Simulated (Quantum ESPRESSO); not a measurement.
# AlAs (F-43m): phonons by level of theory, part 4 of 6

How much do the vibrations of AlAs (F-43m) move from one level of theory to another?

Quantum ESPRESSO 7.5; DFT LDA, scalar-relativistic, plane waves, PseudoDojo norm-conserving pseudopotentials.

So far, mean static dielectric tensor (ions relaxed, fixed cell): step 6 (zone-centre analysis) 11.4; step 11 (PBE PseudoDojo norm-conserving, cell volume +5.6 %, cutoff 84 Ry) 11.5.

**15. Hessian of the dispersion term, PBE+D3(BJ), GBRV ultrasoft**

Level of this step: DFT PBE+D3(BJ), scalar-relativistic, plane waves, GBRV ultrasoft pseudopotentials (Quantum ESPRESSO).

The dispersion term is no part of the electronic response, so its second derivatives are made apart and read by ph.x.

The input, d3hess.in:

```
&INPUT
  prefix = 'x'
  outdir = './tmp'
  step   = 0.001
/
```

On the command line:

```sh
$ d3hess.x -in d3hess.in > d3hess.out
```

What it wrote:

```text
[banner, memory and clock lines left out]
Program d3hess v.7.5

     ./tmp/x.save/

     IMPORTANT: XC functional enforced from input :
     Exchange-correlation= PBE
                           (   1   4   3   4   0   0   0)
     Any further DFT definition will be discarded
     Please, verify this is what you really want

     G-vector sticks info

     Differentiation step:           0.001000000000
     DFT-D3 version:    4
     DFT-D3 threebody: F
     Using a general (and memory consuming) algorithm for any q

 |G(force)| =   1.0247408805778048E-002  supercell gradient
 |G(force)| =   1.9301365963946485E-008  supercell gradient for atoms in the unit cell
 |G(force)| =   1.9301365963946485E-008  unit cell gradient

     Number of images for CN:    7   7   7

     Number of images for VdW:   16  16  16

     DFT-D3 dispersion forces in the unit cell:
     atom    1 type  1   force =    -0.00000001    0.00000001    0.00000001
     atom    2 type  2   force =     0.00000001   -0.00000001   -0.00000001

     Number of cells replicated along each semiaxis:   16  16  16

     Number of cells used for Hessian allocations:   16  16  16
     Number of cells in the supercell (Hessian):     35937
     Number of atoms in the supercell (Hessian):     71874
     Hessian allocation dimensions:   1293732

     Three body terms in DFT-D3 disabled for Hessian calculation
     Displacement step:    1   1  -1

 |G(force)| =   1.2697395249074241E-002  supercell gradient
 |G(force)| =   5.9719310262385058E-008  supercell gradient for atoms in the unit cell
 |G(force)| =   5.9719310262385058E-008  unit cell gradient
     Displacement step:    1   1   1

 |G(force)| =   1.2697247747961228E-002  supercell gradient
 |G(force)| =   7.2607762002728671E-008  supercell gradient for atoms in the unit cell
 |G(force)| =   7.2607762002728671E-008  unit cell gradient
 |H(unit cell)| =   1.1945968546445205E-007
     Displacement step:    1   2  -1

 |G(force)| =   1.2697247747961380E-002  supercell gradient
 |G(force)| =   7.2607762000293002E-008  supercell gradient for atoms in the unit cell
 |G(force)| =   7.2607762000293002E-008  unit cell gradient
     Displacement step:    1   2   1

 |G(force)| =   1.2697395249074353E-002  supercell gradient
 |G(force)| =   5.9719310262290535E-008  supercell gradient for atoms in the unit cell
 |G(force)| =   5.9719310262290535E-008  unit cell gradient
 |H(unit cell)| =   1.1945968546173371E-007
     Displacement step:    1   3  -1

 |G(force)| =   1.2697247747961356E-002  supercell gradient
 |G(force)| =   7.2607761999293979E-008  supercell gradient for atoms in the unit cell
 |G(force)| =   7.2607761999293979E-008  unit cell gradient
     Displacement step:    1   3   1

 |G(force)| =   1.2697395249074201E-002  supercell gradient
 |G(force)| =   5.9719310260738175E-008  supercell gradient for atoms in the unit cell
 |G(force)| =   5.9719310260738175E-008  unit cell gradient
 |H(unit cell)| =   1.1945968546209849E-007
     Displacement step:    2   1  -1

 |G(force)| =   1.0247075009460774E-002  supercell gradient
 |G(force)| =   6.4760524443378854E-008  supercell gradient for atoms in the unit cell
 |G(force)| =   6.4760524443378854E-008  unit cell gradient
     Displacement step:    2   1   1

 |G(force)| =   1.0247807422987571E-002  supercell gradient
 |G(force)| =   3.9004491931432353E-008  supercell gradient for atoms in the unit cell
 |G(force)| =   3.9004491931432353E-008  unit cell gradient
 |H(unit cell)| =   9.0897629578564904E-008
     Displacement step:    2   2  -1

 |G(force)| =   1.0247807422987707E-002  supercell gradient
 |G(force)| =   3.9004491931585236E-008  supercell gradient for atoms in the unit cell
 |G(force)| =   3.9004491931585236E-008  unit cell gradient
     Displacement step:    2   2   1

 |G(force)| =   1.0247075009460802E-002  supercell gradient
 |G(force)| =   6.4760524443229300E-008  supercell gradient for atoms in the unit cell
 |G(force)| =   6.4760524443229300E-008  unit cell gradient
 |H(unit cell)| =   9.0897629577071770E-008
     Displacement step:    2   3  -1

 |G(force)| =   1.0247807422987667E-002  supercell gradient
 |G(force)| =   3.9004491933299578E-008  supercell gradient for atoms in the unit cell
 |G(force)| =   3.9004491933299578E-008  unit cell gradient
     Displacement step:    2   3   1

 |G(force)| =   1.0247075009460604E-002  supercell gradient
 |G(force)| =   6.4760524441910006E-008  supercell gradient for atoms in the unit cell
 |G(force)| =   6.4760524441910006E-008  unit cell gradient
 |H(unit cell)| =   9.0897629578186108E-008

     Writing Hessian on file: ./tmp/x.hess
```

The job ended after 2.5 s (1 thread of Arm Neoverse N1, shared host).

**16. Zone-centre response, PBE+D3(BJ), GBRV ultrasoft**

It starts from a fresh copy of the ground state of step 14.

The input, ph.in:

```
phonons
&INPUTPH
  prefix = 'x'
  outdir = './tmp'
  fildyn = 'g.dyn'
  tr2_ph = 1.0d-18
  epsil  = .true.
/
0.000000000000 0.000000000000 0.000000000000
```

On the command line:

```sh
$ OMP_NUM_THREADS=1 mpirun -n 4 ph.x -nk 4 -in ph.in > ph.out
```

What it wrote:

```text
[banners, grids, parts of the stress and lines that vanish by symmetry left out]
[banner, memory and clock lines left out]
Program PHONON v.7.5

[...]
Exchange-correlation= PBE
                           (   1   4   3   4   0   0   0)
[...]
kinetic-energy cut-off    =      40.0000  Ry
     charge density cut-off    =     240.0000  Ry
     convergence threshold     =      1.0E-18
[...]
Exchange-correlation= PBE
                           (   1   4   3   4   0   0   0)
[...]
q = (   0.0000000   0.0000000   0.0000000 )
     25 Sym.Ops. (with q -> -q+G )
     G cutoff =  349.0166  (  19339 G-vectors)     FFT grid: ( 40, 40, 40)
     G cutoff =  232.6777  (  10489 G-vectors)  smooth grid: ( 32, 32, 32)
     number of k points=    72
[...]
Mode symmetry, T_d (-43m)  point group:
[...]
Dielectric constant
[...]
End of electric fields calculation
          Dielectric constant in cartesian axis
[...]
Ey  (       -0.00000        2.12590        0.00000 )
      Ez  (        0.00000        0.00000        2.12590 )
           atom    2  As    Mean Z*:       -2.13021
      Ex  (       -2.13021        0.00000       -0.00000 )
      Ey  (        0.00000       -2.13021        0.00000 )
      Ez  (       -0.00000        0.00000       -2.13021 )
          Effective charges Sum: Mean:       -0.00431
[...]
Effective charges (d Force / dE) in cartesian axis with asr applied:
           atom    1  Al    Mean Z*:        2.12806
[...]
atom    2  As    Mean Z*:       -2.12806
[...]
q = (    0.000000000   0.000000000   0.000000000 )
[...]
freq (    1) =      -0.117774 [THz] =      -3.928523 [cm-1]
     freq (    2) =      -0.117774 [THz] =      -3.928523 [cm-1]
     freq (    3) =      -0.117774 [THz] =      -3.928523 [cm-1]
     freq (    4) =      10.786531 [THz] =     359.799935 [cm-1]
     freq (    5) =      10.786531 [THz] =     359.799935 [cm-1]
     freq (    6) =      10.786531 [THz] =     359.799935 [cm-1]
[...]
Mode symmetry, T_d (-43m)  point group:
     freq (   1-   3) =         -3.9  [cm-1]   --> T_2  G_15 P_4   I+R
     freq (   4-   6) =        359.8  [cm-1]   --> T_2  G_15 P_4   I+R
```

Wall time 80 s (4 MPI ranks); 5.4 min of CPU time.

This step gave:

```yaml
miss_of_the_charge_sum_rule: 0.004310 e
largest_acoustic_frequency_at_the_zone_centre_before_the_sum_rule: -3.93 cm⁻¹
highest_optical_zone_centre_mode_no_lo_to_term: 359.8 cm⁻¹
lowest_optical_zone_centre_mode: 359.8 cm⁻¹
mean_high_frequency_dielectric_constant: 9.416
largest_born_charge_in_size_third_of_the_trace: 2.130 e
```

Born charge (rows field, columns displacement), before the sum rule (e), principal values of the symmetric part by kind of site:

```tsv
atom	atoms with these values	low	middle	high	mean
Al1	1	2.13	2.13	2.13	2.13
As2	1	-2.13	-2.13	-2.13	-2.13
```

In full for Al1:

```
2.13 0.00 0.00
0.00 2.13 0.00
0.00 0.00 2.13
```

The acoustic modes at Γ come out as far as 3.9 cm⁻¹ from zero, where they should vanish, a small numerical error; the Born charges miss their sum rule by 0.0043 e, which is good.

**17. Modes with the sum rule, PBE+D3(BJ), GBRV ultrasoft**

The input, dynmat.in:

```
&INPUT
  fildyn = 'g.dyn'
  asr    = 'simple'
  fileig = 'dynmat.eig'
  lperm  = .true.
/
```

On the command line:

```sh
$ dynmat.x -in dynmat.in > dynmat.out
```

What it wrote:

```text
[banners, grids, parts of the stress and lines that vanish by symmetry left out]
[banner, memory and clock lines left out]
Program DYNMAT v.7.5

     Reading Dynamical Matrix from file g.dyn
     ...Force constants read
     ...epsilon and Z* read
     A direction for q was not specified:TO-LO splitting will be absent

     Polarizability (A^3 units)
     multiply by 0.262786 for Clausius-Mossotti correction
        30.526904    0.000000    0.000000
         0.000000   30.526904    0.000000
[...]
IR activities are in (D/A)^2/amu units

# mode   [cm-1]    [THz]      IR
    1     -0.00   -0.0000    0.0000
    2     -0.00   -0.0000    0.0000
    3      0.00    0.0000    0.0000
    4    359.84   10.7879    5.2668
    5    359.84   10.7879    5.2668
    6    359.84   10.7879    5.2668

Electronic dielectric permittivity tensor (relative, adimensional)
[...]
... with zone-center polar mode contributions
[...]
0.000000   11.319368    0.000000
         0.000000    0.000000   11.319368
```

The job ended after 0.47 s (1 thread).

This step gave:

* mean static dielectric constant: 11.32

Unit eigenvectors of the mass-weighted matrix after the sum rule; no LO-TO term. Modes at Γ, with each element's share of the kinetic energy:

```tsv
mode	frequency (cm⁻¹)	symmetry	Al %	As %
1	0.0	acoustic	26	74
2	0.0	acoustic	26	74
3	0.0	acoustic	26	74
4	359.8	T2	74	26
5	359.8	T2	74	26
6	359.8	T2	74	26
```

With PBE+D3(BJ) and GBRV ultrasoft the highest optical mode lies at 360 cm⁻¹, +0.3 % from the first level, in a cell 2.5 % larger.

**18. A frozen mode, PBE+D3(BJ), GBRV ultrasoft**

The atoms are moved along one mode, by 0.015 Å at most in any Cartesian component, and the restoring forces give its frequency without the response code: a check of the response kernel of this functional.

The input, frozen.in:

```
&CONTROL
  calculation = 'scf'
  prefix      = 'x'
  outdir      = './tmp'
  pseudo_dir  = './pseudo'
  tprnfor     = .true.
/
&SYSTEM
  ibrav           = 0
  nat             = 2
  ntyp            = 2
  ecutwfc         = 40.0
  ecutrho         = 240.0
  occupations     = 'fixed'
  nbnd            = 6
  vdw_corr        = 'grimme-d3'
  dftd3_version   = 4
  dftd3_threebody = .false.
/
&ELECTRONS
  conv_thr         = 1.0d-11
  mixing_beta      = 0.7
  electron_maxstep = 100
/
ATOMIC_SPECIES
 Al     26.9815  Al.upf
 As     74.9216  As.upf
CELL_PARAMETERS angstrom
    -2.835198264    0.000000000    2.835198264
     0.000000000    2.835198264    2.835198264
    -2.835198264    2.835198264    0.000000000
ATOMIC_POSITIONS crystal
 Al    -0.002645318   0.002645318   0.002645318
 As     0.250952671   0.249047329   0.249047329
K_POINTS automatic
 12 12 12 0 0 0
```

On the command line:

```sh
$ OMP_NUM_THREADS=1 mpirun -n 4 pw.x -nk 4 -in frozen.in > frozen.out
```

What it wrote:

```text
[banners, grids, parts of the stress and lines that vanish by symmetry left out]
[banner, memory and clock lines left out]
Program PWSCF v.7.5

[...]
kinetic-energy cutoff     =      40.0000  Ry
     charge density cutoff     =     240.0000  Ry
     scf convergence threshold =      1.0E-11
[...]
Exchange-correlation= SLA  PW   PBE  PBE
                           (   1   4   3   4   0   0   0)
[...]
4 Sym. Ops. (no inversion) found
[...]
number of k points=   280
[...]
c_bands:  1 eigenvalues not converged
     c_bands:  1 eigenvalues not converged
[...]
End of self-consistent calculation
[...]
highest occupied, lowest unoccupied level (ev):     4.8878    6.2683
!    total energy              =     -47.09680295 Ry
[...]
convergence has been achieved in   9 iterations
[...]
atom    1 type  1   force =     0.00000000   -0.00749182    0.00000000
     atom    2 type  2   force =    -0.00000000    0.00749182   -0.00000000
     Total force =     0.010595     Total SCF correction =     0.000000

     XML data file, charge density, pseudopotentials, collected wavefunctions
```

Wall time 16 s (4 MPI ranks).

Read from the output:

| Quantity | Value |
| --- | --- |
| gap on the k-mesh | 1.380 eV |
| frequency from the forces | 359.8 cm⁻¹ |
| frequency from linear response | 359.8 cm⁻¹ |

The forces give 359.8 cm⁻¹ against 359.8 cm⁻¹ from linear response after the sum rule.

**19. Relaxation, Wu-Cohen GGA, GBRV ultrasoft**

The potential files stay those of the level before; they were made for another functional, which input_dft overrides.

This step: DFT Wu-Cohen GGA, scalar-relativistic, plane waves, GBRV ultrasoft pseudopotentials (Quantum ESPRESSO 7.5).

The input, relax.in:

```
&CONTROL
  calculation   = 'vc-relax'
  prefix        = 'x'
  outdir        = './tmp'
  pseudo_dir    = './pseudo'
  tprnfor       = .true.
  tstress       = .true.
  forc_conv_thr = 2.0d-05
  etot_conv_thr = 1.0d-07
  nstep         = 40
/
&SYSTEM
  ibrav       = 0
  nat         = 2
  ntyp        = 2
  ecutwfc     = 48
  ecutrho     = 288.0
  input_dft   = 'wc'
  occupations = 'fixed'
  nbnd        = 6
/
&ELECTRONS
  conv_thr         = 1.0d-11
  mixing_beta      = 0.7
  electron_maxstep = 100
/
&IONS
/
&CELL
  press_conv_thr = 0.2
/
ATOMIC_SPECIES
 Al     26.9815  Al.upf
 As     74.9216  As.upf
CELL_PARAMETERS angstrom
    -2.812054437    0.000000000    2.812054437
     0.000000000    2.812054437    2.812054437
    -2.812054437    2.812054437    0.000000000
ATOMIC_POSITIONS crystal
 Al     0.000000000   0.000000000   0.000000000
 As     0.250000000   0.250000000   0.250000000
K_POINTS automatic
 10 10 10 0 0 0
```

On the command line:

```sh
$ OMP_NUM_THREADS=1 mpirun -n 4 pw.x -nk 4 -in relax.in > relax.out
```

What it wrote:

```text
[banners, grids, parts of the stress and lines that vanish by symmetry left out]
[banner, memory and clock lines left out]
Program PWSCF v.7.5

[...]
Exchange-correlation= WC
                           (   1   4  11   4   0   0   0)
[...]
kinetic-energy cutoff     =      48.0000  Ry
     charge density cutoff     =     288.0000  Ry
     scf convergence threshold =      1.0E-11
[...]
energy convergence thresh.=      1.0E-07
     force convergence thresh. =      2.0E-05
     press convergence thresh. =      2.0E-01
     Exchange-correlation= WC
                           (   1   4  11   4   0   0   0)
[...]
24 Sym. Ops. (no inversion) found
[...]
number of k points=    47
[...]
End of self-consistent calculation
[...]
highest occupied, lowest unoccupied level (ev):     4.9574    6.2351
!    total energy              =     -46.86318258 Ry
[...]
charge density cutoff     =     288.0000  Ry
     scf convergence threshold =      1.0E-13
[...]
press convergence thresh. =      2.0E-01
     Exchange-correlation= WC
                           (   1   4  11   4   0   0   0)
[...]
24 Sym. Ops. (no inversion) found
[...]
number of k points=    47
[...]
c_bands:  1 eigenvalues not converged
     c_bands:  1 eigenvalues not converged
[...]
End of self-consistent calculation
[...]
highest occupied, lowest unoccupied level (ev):     4.6695    5.9989
!    total energy              =     -46.86389640 Ry
[...]
convergence has been achieved in  12 iterations
[...]
atom    1 type  1   force =     0.00000000   -0.00000000    0.00000000
     atom    2 type  2   force =    -0.00000000    0.00000000   -0.00000000
     Total force =     0.000000     Total SCF correction =     0.000000
[...]
total   stress  (Ry/bohr**3)                   (kbar)     P=       -0.02
[...]
XML data file, charge density, pseudopotentials, collected wavefunctions
```

Run time: 37 s. Hardware: 4 MPI ranks; 2.4 min of CPU time.

Relaxation path:

```tsv
step	energy less that of the first step (eV)	largest force (eV/Å)	pressure (GPa)	volume (Å³)
1	0.0000	0.0000	2.33	44.47
2	-0.0061	0.0000	1.38	45.00
3	-0.0094	0.0000	0.39	45.59
4	-0.0097	0.0000	0.01	45.83
5	-0.0097	0.0000	0.00	45.84
6	-0.0097	0.0000	0.00	45.84
```

```tsv
conventional cell, symmetrised	before	after	change
a (Å)	5.624	5.681	+1.0 %
b (Å)	5.624	5.681	+1.0 %
c (Å)	5.624	5.681	+1.0 %
volume (Å³/atom)	22.24	22.92	+3.1 %
```

The relaxed structure:

```cif
data_structure
_symmetry_space_group_name_H-M 'P 1'
_symmetry_Int_Tables_number 1
_cell_length_a 4.0171
_cell_length_b 4.0171
_cell_length_c 4.0171
_cell_angle_alpha 60.000
_cell_angle_beta 60.000
_cell_angle_gamma 60.000
_cell_volume 45.84
loop_
_atom_site_label
_atom_site_type_symbol
_atom_site_fract_x
_atom_site_fract_y
_atom_site_fract_z
_atom_site_occupancy
Al1 Al 0.00000 0.00000 0.00000 1
As2 As 0.25000 0.25000 0.25000 1
```

This step gave:

```yaml
volume_per_atom: 22.92 Å³
pressure: -0.002 GPa
gap_on_the_k_mesh: 1.329 eV
```

The volume changes by +3.1 % from the cell with which this run began.

**20. Ground state, Wu-Cohen GGA, GBRV ultrasoft**

The input, scf.in:

```
&CONTROL
  calculation = 'scf'
  prefix      = 'x'
  outdir      = './tmp'
  pseudo_dir  = './pseudo'
  tprnfor     = .true.
  tstress     = .true.
/
&SYSTEM
  ibrav       = 0
  nat         = 2
  ntyp        = 2
  ecutwfc     = 40.0
  ecutrho     = 240.0
  input_dft   = 'wc'
  occupations = 'fixed'
  nbnd        = 6
/
&ELECTRONS
  conv_thr         = 1.0d-12
  mixing_beta      = 0.7
  electron_maxstep = 100
/
ATOMIC_SPECIES
 Al     26.9815  Al.upf
 As     74.9216  As.upf
CELL_PARAMETERS angstrom
    -2.840513358    0.000000000    2.840513358
     0.000000000    2.840513358    2.840513358
    -2.840513358    2.840513358    0.000000000
ATOMIC_POSITIONS crystal
 Al     0.000000000   0.000000000   0.000000000
 As     0.250000000   0.250000000   0.250000000
K_POINTS automatic
 12 12 12 0 0 0
```

On the command line:

```sh
$ OMP_NUM_THREADS=1 mpirun -n 4 pw.x -nk 4 -in scf.in > scf.out
```

What it wrote:

```text
[banners, grids, parts of the stress and lines that vanish by symmetry left out]
[banner, memory and clock lines left out]
Program PWSCF v.7.5

[...]
Exchange-correlation= WC
                           (   1   4  11   4   0   0   0)
[...]
kinetic-energy cutoff     =      40.0000  Ry
     charge density cutoff     =     240.0000  Ry
     scf convergence threshold =      1.0E-12
[...]
Exchange-correlation= WC
                           (   1   4  11   4   0   0   0)
[...]
24 Sym. Ops. (no inversion) found
[...]
number of k points=    72
[...]
End of self-consistent calculation
[...]
highest occupied, lowest unoccupied level (ev):     4.6695    5.9991
!    total energy              =     -46.86385625 Ry
[...]
convergence has been achieved in  11 iterations
[...]
atom    1 type  1   force =    -0.00000000    0.00000000   -0.00000000
     atom    2 type  2   force =    -0.00000000   -0.00000000    0.00000000
     Total force =     0.000000     Total SCF correction =     0.000000
[...]
total   stress  (Ry/bohr**3)                   (kbar)     P=       -0.11
[...]
XML data file, charge density, pseudopotentials, collected wavefunctions
```

Run time: 6.7 s. Hardware: 4 MPI ranks.

Read from the output:

```
pressure          : -0.01100 GPa
gap on the k-mesh : 1.330 eV
```

[end of part 4 of 6]

[Host names and launcher messages were left out of these logs when they were recorded.]

[Logs are printed without paths, hosts, clocks, repeated set-up lines and the standing remarks that a program may print on its own settings, such as how far it seeks lower states.]

[Hosts, paths, dates, database ids (printed as entryN), source tags and the programs' standing remarks are cut or masked in the printed files.]
